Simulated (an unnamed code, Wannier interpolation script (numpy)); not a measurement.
# Strain and the Hall conductivities of RbAu

How sensitive is the Hall response of RbAu to the lattice?

Program: the unnamed code. Level of theory: PBE, plane waves, spinors with spin–orbit coupling; Wannier interpolation. Results are calculated unless marked as measured.

## Step 1: The starting structure

The structure is cubic, space group Pm-3m (No. 221). The conventional cell has a = 4.098 Å, b = 4.098 Å, c = 4.098 Å, α = 90.00°, β = 90.00°, γ = 90.00°. Nearest to Rb lie 8 Au at 3.55 Å. Au has 8 Rb at 3.55 Å nearest. Farther neighbours are not listed.

The cell is taken from the Crystallography Open Database. 

## Step 2: The state with spin–orbit coupling, the unnamed code

A spin Hall current needs spin–orbit coupling here, so the states are spinors from the start. The run fixes the density and the energy scale for the windows of the Wannier step. A path through the zone is solved too, as a test for the model.

input.yaml

```yaml
crystal:
  lattice:
    - [4.098, 0.0, 0.0]
    - [0.0, 4.098, 0.0]
    - [0.0, 0.0, 4.098]
  atoms:
    - { symbol: Rb, position: [0.5, 0.5, 0.5] }
    - { symbol: Au, position: [0.0, 0.0, 0.0] }
kpoints:
  mp_grid: { grid: [5, 5, 5] }
  band_path:
    path:
      - [0.0, 0.0, 0.0]
      - [0.0, 0.5, 0.0]
      - [0.5, 0.5, 0.0]
      - [0.0, 0.0, 0.0]
      - [0.5, 0.5, 0.5]
      - [0.0, 0.5, 0.0]
    npoints: 15
scf:
  occupations: { method: fermi_dirac, width: 0.05 }
  n_extra_bands: 16
  max_iter: 120
hamiltonian:
  xc: pbe
magnetization:
  noncollinear: true
  spin_orbit: true
output:
  write_bands: true
  eigenvalues: true
checkpoint:
  write: ck
```

Started as:

```console
> dft run input.yaml --threads 2 --pin off --max-ram 5120MiB --backend cpu --events-out ev --progress --plain --runs-dir out
```

Numbers of over 12 decimals in the logs are rounded to 6 here.

Log:

```text
scf.n_extra_bands = 16 over 28 filled bands (N_el = 28.0): the run solves 44 bands
Engine: dft, aarch64-unknown-linux-gnu
Pseudopotentials: kind: paw_fr
Pseudopotential: Rb, paw_fr, valence charge 9, recommended cutoff 420 eV (normal), Rb.paw#standard-fr
Pseudopotential: Au, paw_fr, valence charge 19, recommended cutoff 420 eV (normal), Au.paw#standard-fr
Functional definition: PBE
[...]
k-point 0: bands = [... 24 lower, 5.0139, 5.0139, 5.3252, 5.3252, 12.0158, 12.0158, 12.0158, 12.0158, ... 12 higher]
  k-point 1: bands = [... 24 lower, 5.0817, 5.0817, 5.3137, 5.3137, 10.5034, 10.5034, 12.0029, 12.0029, ... 12 higher]
  k-point 2: bands = [... 24 lower, 5.3003, 5.3003, 5.5156, 5.5156, 8.1021, 8.1021, 11.9788, 11.9788, ... 12 higher]
  k-point 9: bands = [... 24 lower, 5.3667, 5.3667, 6.4627, 6.4627, 8.9474, 8.9474, 9.4831, 9.4831, ... 12 higher]
[key lines of the parts left out:]
SCF converged after 9 iterations
Magnetization: |M| = 0.0000 μB,  M = (+0.0000, +0.0000, +0.0000) μB
Free energy (F): -16455.080701 eV
Fermi energy:    7.289571 eV
```

It took 18 s on 2 threads of Arm Neoverse V1, shared host; peak memory 0.5 GiB.

Read from the output:

```
Fermi energy                      : 7.290 eV
gap, the smaller of mesh and path : 0.199 eV
```

The run, held to time reversal, converged; its Fermi energy lies at 7.29 eV on this program's zero.

## Step 3: Wannier functions

Hall sums need up to millions of k-points, far too many to solve directly. Wannier functions carry the Hamiltonian from a coarse mesh to any point. States in the frozen window are kept exactly on the mesh, and the wide outer window gives the s and p orbitals states to project on.

Trial orbitals: Rb 5s, Rb 5p, Au 6s, Au 6p and Au 5d (26 spinor functions). The windows are counted from 7.40 eV, midway between the highest filled and the lowest empty state of the run before: outer to 23.5 eV above it, frozen to 3.1 eV.

input.yaml, the sections that differ from step 2:

```yaml
kpoints:
  mp_grid: { grid: [5, 5, 5] }
checkpoint:
  read: ck
output:
  wannier:
    kmesh: [4, 4, 4]
    projections:
      - { species: Rb, l: s, shell: 5 }
      - { species: Rb, l: p, shell: 5 }
      - { species: Au, l: s, shell: 6 }
      - { species: Au, l: p, shell: 6 }
      - { species: Au, l: d, shell: 5 }
    seedname: w
    disentanglement: { window: [3.22, 30.92], frozen_window: [3.22, 10.5] }
# crystal, scf, hamiltonian, magnetization: as in step 2
```

Log:

```text
Rb: the file doesn't list 5p, so it is added from the neutral free atom; the dataset's partial waves leave at most 1.9e-5 of an orbital's norm unspanned inside its sphere
Au: the file doesn't list 6p, so it is added from the neutral free atom; the dataset's partial waves leave at most 1.8e-2 of an orbital's norm unspanned inside its sphere
[...]
Crystal: 2 atoms, lattice volume = 68.820 Å³
[...]
k-point 0: bands = [... 24 lower, 5.0140, 5.0140, 5.3253, 5.3253, 12.0159, 12.0159, 12.0159, 12.0159, ... 12 higher]
  k-point 1: bands = [... 24 lower, 5.0819, 5.0819, 5.3139, 5.3139, 10.5034, 10.5034, 12.0029, 12.0029, ... 12 higher]
  k-point 2: bands = [... 24 lower, 5.3005, 5.3005, 5.5158, 5.5158, 8.1021, 8.1021, 11.9788, 11.9788, ... 12 higher]
  k-point 9: bands = [... 24 lower, 5.3669, 5.3669, 6.4627, 6.4627, 8.9474, 8.9474, 9.4831, 9.4831, ... 12 higher]
[key lines of the parts left out:]
SCF converged after 3 iterations
Magnetization: |M| = 0.0000 μB,  M = (+0.0000, +0.0000, +0.0000) μB
Free energy (F): -16455.080701 eV
Fermi energy:    7.289616 eV
```

Elapsed: 33 s, on 2 threads; peak memory 0.68 GiB.

The run warns that some states missed the solver's threshold; the test on the path below shows whether that reached the model.

The run wrote the overlaps, projections and energies for the next step.

## Step 4: Sums over the zone

Now the model is summed over the zone. Several meshes show the convergence; the finer ones use the symmetry of the state to skip equivalent points.

A script picks the subspace from the projections, lowers the spread by a short descent, and takes spin and orbital operators from the orthonormalised projections. Pairs of states closer than 0.02 eV are damped in the spin and orbital sums (the key broadening serves the optics alone). Meshes are rounded to multiples of the Wannier mesh, and the results are averaged over the point group, which imposes its zeros and equalities. The tops of the windows are set anew from the energies on the Wannier mesh. The key l_leaves_out drops the listed p shells from the orbital operator. 

berry.in

```
seed = w
model = projections
fermi_energy = 7.40291
temperature = 100
threads = 2
meshes = 24 24 24  52 52 52  76 76 76
reduce_mesh = true
outer_window = 3.22 30.01
frozen_window = 3.22 10.50
subspace_iterations = 15
spread_steps = 150
start = atomic
l_leaves_out = 2 4  # p shells of the metals
broadening = 0.1
bands_file = bands.tsv
path = 0 0 0  0 0.5 0  0.5 0.5 0  0 0 0  0.5 0.5 0.5  0 0.5 0
check_window = 1.6
```

Started as:

```console
> python berry.py berry.in
```

Log:

```text
Wannier interpolation of Berry-phase quantities

 bands 78, functions 26, k-points 64 (4 4 4), neighbours 6
 states in the outer window: 52 to 60; frozen: 12 to 18
 subspace: Omega_I = 46.2617 A^2 after 15 iterations; least singular value of the projections 1.97e-02; spread descent 28 steps; share on the trial orbitals 0.9604
 total spread 71.6279 A^2
   n      centre (A)                     spread (A^2)
   1    2.0490    2.0490    2.0490     4.0091
   2    2.0490    2.0490    2.0490     4.0091
   3    2.0490    2.0490    2.0490     4.5169
   4    2.0490    2.0490    2.0490     4.5169
   5    2.0490    2.0490    2.0490     4.5172
   6    2.0490    2.0490    2.0490     4.5172
[...]
sums are averaged over 96 operations of the point group (48 with time reversal)

 bands on the path within 1.6 eV of the Fermi level: miss against the run's own, r.m.s. 57.2 meV, largest 292 meV (298 levels)
 model ready after 3 s

 anomalous Hall conductivity at the Fermi level (S/cm)
   mesh            T = 0: yz          zx          xy    |  T: yz          zx          xy       seconds   points summed
   24   24   24          0.0         0.0         0.0  |         0.0         0.0         0.0       9.9     13824
   52   52   52          0.0         0.0         0.0  |         0.0         0.0         0.0       4.1      5376
   76   76   76          0.0         0.0         0.0  |         0.0         0.0         0.0      10.4     14080
 mesh 24 24 24: spin Hall z:xy x:yz y:zx     -13.2     -13.2     -13.2; orbital    -447.4    -447.4    -447.4; Nernst   0.000   0.000   0.000
 mesh 52 52 52: spin Hall z:xy x:yz y:zx     -13.2     -13.2     -13.2; orbital    -447.4    -447.4    -447.4; Nernst   0.000   0.000   0.000
 mesh 76 76 76: spin Hall z:xy x:yz y:zx     -13.2     -13.2     -13.2; orbital    -447.4    -447.4    -447.4; Nernst   0.000   0.000   0.000
 largest part removed by the averaging on the shifted mesh 24 24 24 (noise of model and mesh): ahc 0, shc 0, ohc 0

 at the Fermi level, T = 100 K: states below 12.000, density of states 0.000 /eV a cell
[...]
plasma energies xx yy zz (eV):    0.000    0.000    0.000
[...]
spin Hall conductivity ((hbar/e) S/cm); rows current, columns field
   x         0.0        0.0        0.0
             0.0        0.0      -13.2
             0.0       13.2        0.0
   y         0.0        0.0       13.2
             0.0        0.0        0.0
           -13.2        0.0        0.0
   z         0.0      -13.2        0.0
            13.2        0.0        0.0
             0.0        0.0        0.0
 orbital (atom-centred) Hall conductivity ((hbar/e) S/cm); rows current, columns field
   x         0.0        0.0        0.0
             0.0        0.0     -447.4
             0.0      447.4        0.0
   y         0.0        0.0      447.4
             0.0        0.0        0.0
          -447.4        0.0        0.0
   z         0.0     -447.4        0.0
           447.4        0.0        0.0
             0.0        0.0        0.0
[...]
done after 28 s
```

It took 28 s on 2 threads; peak memory 0.23 GiB.

The model misses the run's bands near the Fermi energy by more than 50 meV r.m.s. or 400 meV, so its sums are not taken as properties.

Numbers from this step:

```yaml
least_singular_value_of_the_projections: 0.01974
miss_along_the_path_near_the_fermi_energy_r_m_s: 0.05722 eV
miss_along_the_path_near_the_fermi_energy_largest: 0.2922 eV
```

## Step 5: Self-consistent run, the unnamed code

The cell is changed (volume strain -0.030, counted from the unstrained cell), and the chain is run anew.

The cell differs from the one that the last finished run ended in (a 4.098 → 4.057 Å, b 4.098 → 4.057 Å, c 4.098 → 4.057 Å).

input.yaml, the sections that differ from step 3:

```yaml
crystal:
  lattice:
    - [4.05660323, 0.0, 0.0]
    - [0.0, 4.05660323, 0.0]
    - [0.0, 0.0, 4.05660323]
  atoms:
    - { symbol: Rb, position: [0.5, 0.5, 0.5] }
    - { symbol: Au, position: [0.0, 0.0, 0.0] }
kpoints:
  mp_grid: { grid: [5, 5, 5] }
  band_path:
    path:
      - [0.0, 0.0, 0.0]
      - [0.0, 0.5, 0.0]
      - [0.5, 0.5, 0.0]
      - [0.0, 0.0, 0.0]
      - [0.5, 0.5, 0.5]
      - [0.0, 0.5, 0.0]
    npoints: 15
output:
  write_bands: true
  eigenvalues: true
checkpoint:
  write: ck
# scf, hamiltonian, magnetization: as in step 3
```

Started as:

```console
> dft run input.yaml --threads 2 --pin off --max-ram 5120MiB --backend cpu --events-out ev --progress --plain --runs-dir out
```

Log:

```text
[...]
Crystal: 2 atoms, lattice volume = 66.756 Å³
Basis set: ecut = 420 eV, 1309 PW (Γ)
Bands: 44, of which v1, the nominal top of the filled ones, is band 28 counted from 1 (27 counted from 0)
Symmetry: 48 space group operations + 48 with time reversal
[...]
k-points: 10 of 125
Projection manifold: j_resolved (fully-relativistic pseudo-atomic orbitals)
[...]
k-point 0: bands = [... 24 lower, 5.2895, 5.2895, 5.6184, 5.6184, 12.3787, 12.3787, 12.3787, 12.3787, ... 12 higher]
  k-point 1: bands = [... 24 lower, 5.3607, 5.3607, 5.6075, 5.6075, 10.8932, 10.8932, 12.3550, 12.3550, ... 12 higher]
  k-point 2: bands = [... 24 lower, 5.5952, 5.5952, 5.8255, 5.8255, 8.4379, 8.4379, 12.3115, 12.3115, ... 12 higher]
  k-point 9: bands = [... 24 lower, 5.6647, 5.6647, 6.7959, 6.7959, 9.2481, 9.2481, 9.7939, 9.7939, ... 12 higher]
[key lines of the parts left out:]
SCF converged after 9 iterations
Magnetization: |M| = 0.0000 μB,  M = (+0.0000, +0.0000, +0.0000) μB
Free energy (F): -16455.066205 eV
Fermi energy:    7.624087 eV
```

It took 17 s on 2 threads; peak memory 0.49 GiB.

This step gave:

| Item | Value |
| --- | --- |
| Fermi energy | 7.624 eV |
| gap, the smaller of mesh and path | 0.114 eV |

The run, held to time reversal, converged; its Fermi energy lies at 7.62 eV on this program's zero.

## Step 6: The Wannier set

The Wannier step is made anew for this run.

Trial orbitals: Rb 5s, Rb 5p, Au 6s, Au 6p and Au 5d (26 spinor functions). The windows are counted from 7.75 eV, midway between the highest filled and the lowest empty state of the run before: outer to 24.0 eV above it, frozen to 3.1 eV.

input.yaml, the sections that differ from step 5:

```yaml
kpoints:
  mp_grid: { grid: [5, 5, 5] }
checkpoint:
  read: ck
output:
  wannier:
    kmesh: [4, 4, 4]
    projections:
      - { species: Rb, l: s, shell: 5 }
      - { species: Rb, l: p, shell: 5 }
      - { species: Au, l: s, shell: 6 }
      - { species: Au, l: p, shell: 6 }
      - { species: Au, l: d, shell: 5 }
    seedname: w
    disentanglement:
      window: [3.47, 31.75]
      frozen_window: [3.47, 10.81]
      conv_tol: 1.0e-07
      mix: 1.0
    minimise: true
    conv_tol: 1.0e-05
    max_iter: 1500
    write_tb: true
# crystal, scf, hamiltonian, magnetization: as in step 5
```

Log:

```text
[...]
Crystal: 2 atoms, lattice volume = 66.756 Å³
Basis set: ecut = 420 eV, 1309 PW (Γ)
Bands: 44, of which v1, the nominal top of the filled ones, is band 28 counted from 1 (27 counted from 0)
Symmetry: 48 space group operations + 48 with time reversal
[...]
k-points: 10 of 125
Projection manifold: j_resolved (fully-relativistic pseudo-atomic orbitals)
[...]
WARN: <dir> 3662 periodic images of 3072 elements of H(R) lie 4.88e-4 to 1.95e-3 Å beyond their element's nearest image, near the 9.77e-4 Å window within which an element is shared among its images; whether they share it moves the interpolated H(k) by 2.7e-1 eV (Frobenius norm, root mean square over the Brillouin zone); at the model's own mesh points H(k) does not change
[key lines of the parts left out:]
SCF converged after 3 iterations
Magnetization: |M| = 0.0000 μB,  M = (+0.0000, +0.0000, +0.0000) μB
Free energy (F): -16455.066205 eV
Fermi energy:    7.624133 eV
```

Run time: 35 s. Hardware: 2 threads; peak memory 0.67 GiB.

This step gave:

- gauge-invariant spread: 45.25 Å²
- total spread: 58.38 Å²
- line searches of the spread: 67
- subspace iterations: 56
- mean miss of frozen states between mesh points: 0.01663 eV

The run warns that some states missed the solver's threshold; the test on the path below shows whether that reached the model.

## Step 7: Berry-phase sums

The script again builds its own model from the overlaps and sums it.

berry.in

```
seed = w
model = projections
fermi_energy = 7.75000
temperature = 100
threads = 2
meshes = 24 24 24  52 52 52  76 76 76
reduce_mesh = true
outer_window = 3.47 30.82
frozen_window = 3.47 10.81
subspace_iterations = 15
spread_steps = 150
start = atomic
l_leaves_out = 2 4  # p shells of the metals
broadening = 0.2
bands_file = bands.tsv
path = 0 0 0  0 0.5 0  0.5 0.5 0  0 0 0  0.5 0.5 0.5  0 0.5 0
check_window = 1.56
```

Started as:

```console
> python berry.py berry.in
```

Log:

```text
Wannier interpolation of Berry-phase quantities

 bands 78, functions 26, k-points 64 (4 4 4), neighbours 6
 states in the outer window: 52 to 60; frozen: 12 to 18
 subspace: Omega_I = 45.5647 A^2 after 15 iterations; least singular value of the projections 1.83e-02; spread descent 28 steps; share on the trial orbitals 0.9598
 total spread 70.5369 A^2
   n      centre (A)                     spread (A^2)
   1    2.0283    2.0283    2.0283     3.9316
   2    2.0283    2.0283    2.0283     3.9316
   3    2.0283    2.0283    2.0283     4.4010
   4    2.0283    2.0283    2.0283     4.4010
   5    2.0283    2.0283    2.0283     4.4013
   6    2.0283    2.0283    2.0283     4.4013
[...]
sums are averaged over 96 operations of the point group (48 with time reversal)

 bands on the path within 1.56 eV of the Fermi level: miss against the run's own, r.m.s. 63.3 meV, largest 310 meV (268 levels)
 model ready after 3 s

 anomalous Hall conductivity at the Fermi level (S/cm)
   mesh            T = 0: yz          zx          xy    |  T: yz          zx          xy       seconds   points summed
   24   24   24          0.0         0.0         0.0  |         0.0         0.0         0.0       9.5     13824
   52   52   52          0.0         0.0         0.0  |         0.0         0.0         0.0       3.8      5376
   76   76   76          0.0         0.0         0.0  |         0.0         0.0         0.0       9.7     14080
 mesh 24 24 24: spin Hall z:xy x:yz y:zx     -13.9     -13.9     -13.9; orbital    -465.2    -465.2    -465.2; Nernst   0.000   0.000   0.000
 mesh 52 52 52: spin Hall z:xy x:yz y:zx     -13.9     -13.9     -13.9; orbital    -465.2    -465.2    -465.2; Nernst   0.000   0.000   0.000
 mesh 76 76 76: spin Hall z:xy x:yz y:zx     -13.9     -13.9     -13.9; orbital    -465.2    -465.2    -465.2; Nernst   0.000   0.000   0.000
 largest part removed by the averaging on the shifted mesh 24 24 24 (noise of model and mesh): ahc 0, shc 0, ohc 0

 at the Fermi level, T = 100 K: states below 12.000, density of states 0.000 /eV a cell
[...]
plasma energies xx yy zz (eV):    0.004    0.004    0.004
[...]
spin Hall conductivity ((hbar/e) S/cm); rows current, columns field
   x         0.0        0.0        0.0
             0.0        0.0      -13.9
             0.0       13.9        0.0
   y         0.0        0.0       13.9
             0.0        0.0        0.0
           -13.9        0.0        0.0
   z         0.0      -13.9        0.0
            13.9        0.0        0.0
             0.0        0.0        0.0
 orbital (atom-centred) Hall conductivity ((hbar/e) S/cm); rows current, columns field
   x         0.0        0.0        0.0
             0.0        0.0     -465.2
             0.0      465.2        0.0
   y         0.0        0.0      465.2
             0.0        0.0        0.0
          -465.2        0.0        0.0
   z         0.0     -465.2        0.0
           465.2        0.0        0.0
             0.0        0.0        0.0
[...]
done after 27 s
```

It took 27 s on 2 threads; peak memory 0.23 GiB; 50 s of CPU time.

The model misses the run's bands near the Fermi energy by more than 50 meV r.m.s. or 400 meV, so its sums are not taken as properties.

Read from the output:

| Quantity | Value |
| --- | --- |
| least singular value of the projections | 0.01831 |
| miss along the path near the Fermi energy, r.m.s. | 0.06332 eV |
| miss along the path near the Fermi energy, largest | 0.3099 eV |

## Step 8: Self-consistent run, the unnamed code

The cell is changed (volume strain +0.060, counted from the unstrained cell), and the chain is run anew.

The cell differs from the one that the last finished run ended in (a 4.057 → 4.178 Å, b 4.057 → 4.178 Å, c 4.057 → 4.178 Å).

input.yaml, the sections that differ from step 6:

```yaml
crystal:
  lattice:
    - [4.17837335, 0.0, 0.0]
    - [0.0, 4.17837335, 0.0]
    - [0.0, 0.0, 4.17837335]
  atoms:
    - { symbol: Rb, position: [0.5, 0.5, 0.5] }
    - { symbol: Au, position: [0.0, 0.0, 0.0] }
kpoints:
  mp_grid: { grid: [5, 5, 5] }
  band_path:
    path:
      - [0.0, 0.0, 0.0]
      - [0.0, 0.5, 0.0]
      - [0.5, 0.5, 0.0]
      - [0.0, 0.0, 0.0]
      - [0.5, 0.5, 0.5]
      - [0.0, 0.5, 0.0]
    npoints: 15
output:
  write_bands: true
  eigenvalues: true
checkpoint:
  write: ck
# scf, hamiltonian, magnetization: as in step 6
```

Started as:

```console
> dft run input.yaml --threads 2 --pin off --max-ram 5120MiB --backend cpu --events-out ev --progress --plain --runs-dir out
```

Log:

```text
[...]
Crystal: 2 atoms, lattice volume = 72.949 Å³
Basis set: ecut = 420 eV, 1365 PW (Γ)
Bands: 44, of which v1, the nominal top of the filled ones, is band 28 counted from 1 (27 counted from 0)
Symmetry: 48 space group operations + 48 with time reversal
[...]
k-points: 10 of 125
Projection manifold: j_resolved (fully-relativistic pseudo-atomic orbitals)
[...]
k-point 0: bands = [... 24 lower, 4.5119, 4.5119, 4.7912, 4.7912, 11.3501, 11.3501, 11.3501, 11.3501, ... 12 higher]
  k-point 1: bands = [... 24 lower, 4.5738, 4.5738, 4.7791, 4.7791, 9.7927, 9.7927, 11.3554, 11.3554, ... 12 higher]
  k-point 2: bands = [... 24 lower, 4.7644, 4.7644, 4.9541, 4.9541, 7.4943, 7.4943, 11.3423, 11.3423, ... 12 higher]
  k-point 9: bands = [... 24 lower, 4.8250, 4.8250, 5.8535, 5.8535, 8.3986, 8.3986, 8.9157, 8.9157, ... 12 higher]
[key lines of the parts left out:]
SCF converged after 9 iterations
Magnetization: |M| = 0.0000 μB,  M = (+0.0000, +0.0000, +0.0000) μB
Free energy (F): -16455.091654 eV
Fermi energy:    6.681112 eV
```

It took 19 s on 2 threads; peak memory 0.51 GiB; 37 s of CPU time.

Read from the output:

| Item | Value |
| --- | --- |
| Fermi energy | 6.681 eV |
| gap, the smaller of mesh and path | 0.351 eV |

The run, held to time reversal, converged; its Fermi energy lies at 6.68 eV on this program's zero.

[end of part 1 of 2]

[Logs and program files are shortened in this print: banners, set-up blocks, solver, clock and traceback lines can be left out without a mark of their own.]

[Logs are printed without paths, hosts, clocks, repeated set-up lines and the standing remarks that a program may print on its own settings, such as how far it seeks lower states.]

[Hosts, paths, dates, database ids (printed as entryN), source tags and the programs' standing remarks are cut or masked in the printed files.]

[Where a cell is said to come from a database of computed structures, the database is the Materials Project.]

[Lattice constants of own cells that a recipe calls measured were typed without a cited source.]
